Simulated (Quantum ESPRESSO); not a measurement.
# AlN (F-43m): functionals and potentials for phonons

How much do the vibrations of AlN (F-43m) move from one level of theory to another?

Method: DFT LDA, scalar-relativistic, plane waves, PseudoDojo norm-conserving pseudopotentials, in Quantum ESPRESSO 7.5.

### Step 1. The structure

The structure is cubic, space group F-43m (No. 216). The conventional cell has a = 4.368 Å, b = 4.368 Å, c = 4.368 Å, α = 90.00°, β = 90.00°, γ = 90.00°. Al has 4 N at 1.89 Å nearest. Nearest to N lie 4 Al at 1.89 Å. Farther neighbours and most contacts between anions are not listed.

As a file:

```
Al N
1.0
    -2.18399    0.00000    2.18399
     0.00000    2.18399    2.18399
    -2.18399    2.18399    0.00000
Al N
1 1
Direct
  0.00000 0.00000 0.00000
  0.75000 0.75000 0.75000
```

### Step 2. A first look

Before anything dear is run, a loose run with smearing shows whether this is a metal and how far the cell is from rest.

Input file probe.in:

```
&CONTROL
  calculation = 'scf'
  prefix      = 'x'
  outdir      = './tmp'
  pseudo_dir  = './pseudo'
  tprnfor     = .true.
  tstress     = .true.
  verbosity   = 'high'
/
&SYSTEM
  ibrav       = 2
  celldm(1)   = 8.25429937
  nat         = 2
  ntyp        = 2
  ecutwfc     = 84.0
  occupations = 'smearing'
  smearing    = 'gaussian'
  degauss     = 0.01
/
&ELECTRONS
  conv_thr         = 1.0d-07
  mixing_beta      = 0.7
  electron_maxstep = 100
/
ATOMIC_SPECIES
 Al     26.9815  Al.upf
 N      14.0070  N.upf
ATOMIC_POSITIONS crystal
 Al     0.000000000   0.000000000   0.000000000
 N      0.750000000   0.750000000   0.750000000
K_POINTS automatic
 8 8 8 0 0 0
```

Run with:

```
OMP_NUM_THREADS=1 mpirun -n 4 pw.x -nk 4 -in probe.in > probe.out
```

Log:

```text
[banners, grids, parts of the stress and lines that vanish by symmetry left out]
Program PWSCF v.7.5
     bravais-lattice index     =            2
     lattice parameter (alat)  =       8.2543  a.u.
[...]
kinetic-energy cutoff     =      84.0000  Ry
     charge density cutoff     =     336.0000  Ry
     scf convergence threshold =      1.0E-07
[...]
Exchange-correlation= SLA  PW   NOGX NOGC
                           (   1   4   0   0   0   0   0)
[...]
24 Sym. Ops. (no inversion) found
[...]
(     0          1          0      )
                  (     0          0          1      )
[...]
(  0.0000000  1.0000000  0.0000000 )
                  (  0.0000000  0.0000000  1.0000000 )
[...]
(     1          0         -1      )
                  (     0          0         -1      )
[...]
(  0.0000000  1.0000000  0.0000000 )
[...]
(    -1          0          1      )
                  (    -1          0          0      )
[...]
(  0.0000000  0.0000000  1.0000000 )
                  (  0.0000000 -1.0000000  0.0000000 )
[...]
number of k points=    29  Gaussian smearing, width (Ry)=  0.0100
[...]
End of self-consistent calculation
[...]
the Fermi energy is     9.0377 ev
!    total energy              =     -25.68364344 Ry
[...]
convergence has been achieved in   8 iterations
[...]
atom    1 type  1   force =     0.00000000    0.00000000   -0.00000000
     atom    2 type  2   force =     0.00000000    0.00000000    0.00000000
[...]
Total force =     0.000000     Total SCF correction =     0.000000
[...]
total   stress  (Ry/bohr**3)                   (kbar)     P=      -47.94
[...]
XML data file, charge density, pseudopotentials, collected wavefunctions

   JOB DONE.
```

The job ended after 2.8 s (4 MPI ranks of Arm Neoverse V1, shared host; 10 s of CPU time).

This step gave:

* volume per atom: 10.42 Å³
* pressure: -4.794 GPa
* gap on the k-mesh: 3.260 eV

A gap of 3.3 eV opens on this mesh, so the crystal is taken as an insulator; the start stands at -4.8 GPa.

### Step 3. Relaxing the cell and atoms

The relaxation runs at a cutoff a fifth above that of the response, since stress converges more slowly with the basis than frequencies do. Forces and stress are brought to rest with tight thresholds.

Input file relax.in:

```
&CONTROL
  calculation   = 'vc-relax'
  prefix        = 'x'
  outdir        = './tmp'
  pseudo_dir    = './pseudo'
  tprnfor       = .true.
  tstress       = .true.
  forc_conv_thr = 2.0d-05
  etot_conv_thr = 1.0d-07
  nstep         = 40
/
&SYSTEM
  ibrav       = 2
  celldm(1)   = 8.25429937
  nat         = 2
  ntyp        = 2
  ecutwfc     = 101
  occupations = 'fixed'
  nbnd        = 6
/
&ELECTRONS
  conv_thr         = 1.0d-11
  mixing_beta      = 0.7
  electron_maxstep = 100
/
&IONS
/
&CELL
  press_conv_thr = 0.2
/
ATOMIC_SPECIES
 Al     26.9815  Al.upf
 N      14.0070  N.upf
ATOMIC_POSITIONS crystal
 Al     0.000000000   0.000000000   0.000000000
 N      0.750000000   0.750000000   0.750000000
K_POINTS automatic
 8 8 8 0 0 0
```

Run with:

```
OMP_NUM_THREADS=1 mpirun -n 4 pw.x -nk 4 -in relax.in > relax.out
```

Log:

```text
[banners, grids, parts of the stress and lines that vanish by symmetry left out]
[banner, memory and clock lines left out]
Program PWSCF v.7.5

[...]
kinetic-energy cutoff     =     101.0000  Ry
     charge density cutoff     =     404.0000  Ry
     scf convergence threshold =      1.0E-11
[...]
energy convergence thresh.=      1.0E-07
     force convergence thresh. =      2.0E-05
     press convergence thresh. =      2.0E-01
     Exchange-correlation= SLA  PW   NOGX NOGC
                           (   1   4   0   0   0   0   0)
[...]
24 Sym. Ops. (no inversion) found
[...]
number of k points=    29
[...]
End of self-consistent calculation
[...]
highest occupied, lowest unoccupied level (ev):     6.6468    9.9053
!    total energy              =     -25.68367886 Ry
[...]
convergence has been achieved in  14 iterations
[...]
atom    1 type  1   force =    -0.00000000    0.00000000   -0.00000000
     atom    2 type  2   force =     0.00000000    0.00000000    0.00000000
     Total force =     0.000000     Total SCF correction =     0.000000
[...]
total   stress  (Ry/bohr**3)                   (kbar)     P=      -48.35
[...]
number of bfgs steps    =   0
[...]
CELL_PARAMETERS (alat=  8.25429937)
[...]
ATOMIC_POSITIONS (crystal)
Al              -0.0000000000       -0.0000000000        0.0000000000
N                0.7500000000        0.7500000000        0.7500000000
[...]
New effective cutoffs (rho, wfc):  409.99  102.67
[...]
End of self-consistent calculation
[...]
highest occupied, lowest unoccupied level (ev):     6.9046   10.1754
!    total energy              =     -25.68424014 Ry
[...]
convergence has been achieved in   9 iterations
[...]
atom    1 type  1   force =     0.00000000    0.00000000   -0.00000000
     atom    2 type  2   force =     0.00000000    0.00000000    0.00000000
     Total force =     0.000000     Total SCF correction =     0.000000
[...]
total   stress  (Ry/bohr**3)                   (kbar)     P=        1.33
[...]
number of bfgs steps    =   1
[...]
CELL_PARAMETERS (alat=  8.25429937)
[...]
ATOMIC_POSITIONS (crystal)
Al              -0.0000000000       -0.0000000000        0.0000000000
N                0.7500000000        0.7500000000        0.7500000000
[...]
New effective cutoffs (rho, wfc):  409.81  102.63
[...]
End of self-consistent calculation
[...]
highest occupied, lowest unoccupied level (ev):     6.8977   10.1682
!    total energy              =     -25.68424053 Ry
[...]
convergence has been achieved in   9 iterations
[...]
atom    1 type  1   force =     0.00000000    0.00000000   -0.00000000
     atom    2 type  2   force =    -0.00000000   -0.00000000    0.00000000
     Total force =     0.000000     Total SCF correction =     0.000000
[...]
total   stress  (Ry/bohr**3)                   (kbar)     P=       -0.05
[...]
number of bfgs steps    =   2
[...]
small trust_radius: resetting bfgs history
[...]
CELL_PARAMETERS (alat=  8.25429937)
[...]
ATOMIC_POSITIONS (crystal)
Al              -0.0000000000       -0.0000000000        0.0000000000
N                0.7500000000        0.7500000000        0.7500000000
[...]
New effective cutoffs (rho, wfc):  409.82  102.63
[...]
End of self-consistent calculation
[...]
highest occupied, lowest unoccupied level (ev):     6.8980   10.1685
!    total energy              =     -25.68424053 Ry
[...]
convergence has been achieved in   6 iterations
[...]
atom    1 type  1   force =    -0.00000000   -0.00000000   -0.00000000
     atom    2 type  2   force =     0.00000000    0.00000000    0.00000000
     Total force =     0.000000     Total SCF correction =     0.000000
[...]
total   stress  (Ry/bohr**3)                   (kbar)     P=        0.00
[...]
bfgs converged in   4 scf cycles and   3 bfgs steps
[...]
End of BFGS Geometry Optimization
     Final enthalpy           =     -25.6842405333 Ry
     File ./tmp/x.bfgs deleted, as requested
[...]
CELL_PARAMETERS (alat=  8.25429937)
[...]
ATOMIC_POSITIONS (crystal)
Al              -0.0000000000       -0.0000000000        0.0000000000
N                0.7500000000        0.7500000000        0.7500000000
[...]
Final scf calculation at the relaxed structure.
[...]
kinetic-energy cutoff     =     101.0000  Ry
     charge density cutoff     =     404.0000  Ry
     scf convergence threshold =      1.0E-13
[...]
press convergence thresh. =      2.0E-01
     Exchange-correlation= SLA  PW   NOGX NOGC
                           (   1   4   0   0   0   0   0)
[...]
24 Sym. Ops. (no inversion) found
[...]
number of k points=    29
[...]
c_bands:  1 eigenvalues not converged
     c_bands:  1 eigenvalues not converged
[...]
End of self-consistent calculation
[...]
highest occupied, lowest unoccupied level (ev):     6.8980   10.1685
!    total energy              =     -25.68423497 Ry
[...]
convergence has been achieved in  17 iterations
[...]
atom    1 type  1   force =    -0.00000000   -0.00000000   -0.00000000
     atom    2 type  2   force =    -0.00000000   -0.00000000   -0.00000000
     Total force =     0.000000     Total SCF correction =     0.000000
[...]
total   stress  (Ry/bohr**3)                   (kbar)     P=        0.02
[...]
XML data file, charge density, pseudopotentials, collected wavefunctions
```

The job ended after 14 s (4 MPI ranks; 54 s of CPU time).

Step by step:

```
step  energy less that of the first step (eV)  largest force (eV/Å)  pressure (GPa)  volume (Å³)
   1                                   0.0000                0.0000           -4.83        20.83
   2                                  -0.0076                0.0000            0.13        20.33
   3                                  -0.0076                0.0000           -0.01        20.34
   4                                  -0.0076                0.0000            0.00        20.34
   5                                  -0.0076                0.0000            0.00        20.34
```

```
conventional cell, symmetrised  before  after  change
                         a (Å)   4.368  4.333  -0.8 %
                         b (Å)   4.368  4.333  -0.8 %
                         c (Å)   4.368  4.333  -0.8 %
              volume (Å³/atom)   10.42  10.17  -2.4 %
```

Final coordinates:

```
CELL_PARAMETERS angstrom
-2.16650 0.00000 2.16650
0.00000 2.16650 2.16650
-2.16650 2.16650 0.00000
ATOMIC_POSITIONS crystal
Al 0.00000 0.00000 0.00000
N 0.75000 0.75000 0.75000
```

The last row of the table of steps is pw.x's closing run on a basis chosen anew for the final cell, so its energy can jump.

Numbers from this step:

```
volume per atom   : 10.17 Å³
pressure          : 0.002 GPa
gap on the k-mesh : 3.271 eV
```

The volume changes by -2.4 % from the cell with which this run began.

### Step 4. Self-consistent run for the response

The response is built on this ground state, so it is converged far tighter than an energy would need. With a gap, occupations are fixed, which also allows the response to an electric field.

Input file scf.in:

```
&CONTROL
  calculation = 'scf'
  prefix      = 'x'
  outdir      = './tmp'
  pseudo_dir  = './pseudo'
  tprnfor     = .true.
  tstress     = .true.
/
&SYSTEM
  ibrav       = 2
  celldm(1)   = 8.18818816
  nat         = 2
  ntyp        = 2
  ecutwfc     = 84.0
  occupations = 'fixed'
  nbnd        = 6
/
&ELECTRONS
  conv_thr         = 1.0d-12
  mixing_beta      = 0.7
  electron_maxstep = 100
/
ATOMIC_SPECIES
 Al     26.9815  Al.upf
 N      14.0070  N.upf
ATOMIC_POSITIONS crystal
 Al     0.000000000   0.000000000   0.000000000
 N      0.750000000   0.750000000   0.750000000
K_POINTS automatic
 8 8 8 0 0 0
```

Run with:

```
OMP_NUM_THREADS=1 mpirun -n 4 pw.x -nk 4 -in scf.in > scf.out
```

Log:

```text
[banners, grids, parts of the stress and lines that vanish by symmetry left out]
[banner, memory and clock lines left out]
Program PWSCF v.7.5

[...]
kinetic-energy cutoff     =      84.0000  Ry
     charge density cutoff     =     336.0000  Ry
     scf convergence threshold =      1.0E-12
[...]
Exchange-correlation= SLA  PW   NOGX NOGC
                           (   1   4   0   0   0   0   0)
[...]
24 Sym. Ops. (no inversion) found
[...]
number of k points=    29
[...]
End of self-consistent calculation
[...]
highest occupied, lowest unoccupied level (ev):     6.8981   10.1686
!    total energy              =     -25.68419865 Ry
[...]
convergence has been achieved in  13 iterations
[...]
atom    1 type  1   force =    -0.00000000    0.00000000   -0.00000000
     atom    2 type  2   force =     0.00000000    0.00000000    0.00000000
     Total force =     0.000000     Total SCF correction =     0.000000
[...]
total   stress  (Ry/bohr**3)                   (kbar)     P=        0.12
[...]
XML data file, charge density, pseudopotentials, collected wavefunctions
```

Elapsed: 3.2 s, on 4 MPI ranks; 13 s of CPU time.

Numbers from this step:

```yaml
pressure: 0.01200 GPa
gap_on_the_k_mesh: 3.270 eV
```

The cell stands at 0.012 GPa, close enough for phonons.

(Continued in part 2 of 5.)

[Host names and launcher messages were left out of these logs when they were recorded.]

[Logs are printed without paths, hosts, clocks, repeated set-up lines and the standing remarks that a program may print on its own settings, such as how far it seeks lower states.]

[Hosts, paths, dates, database ids (printed as entryN), source tags and the programs' standing remarks are cut or masked in the printed files.]
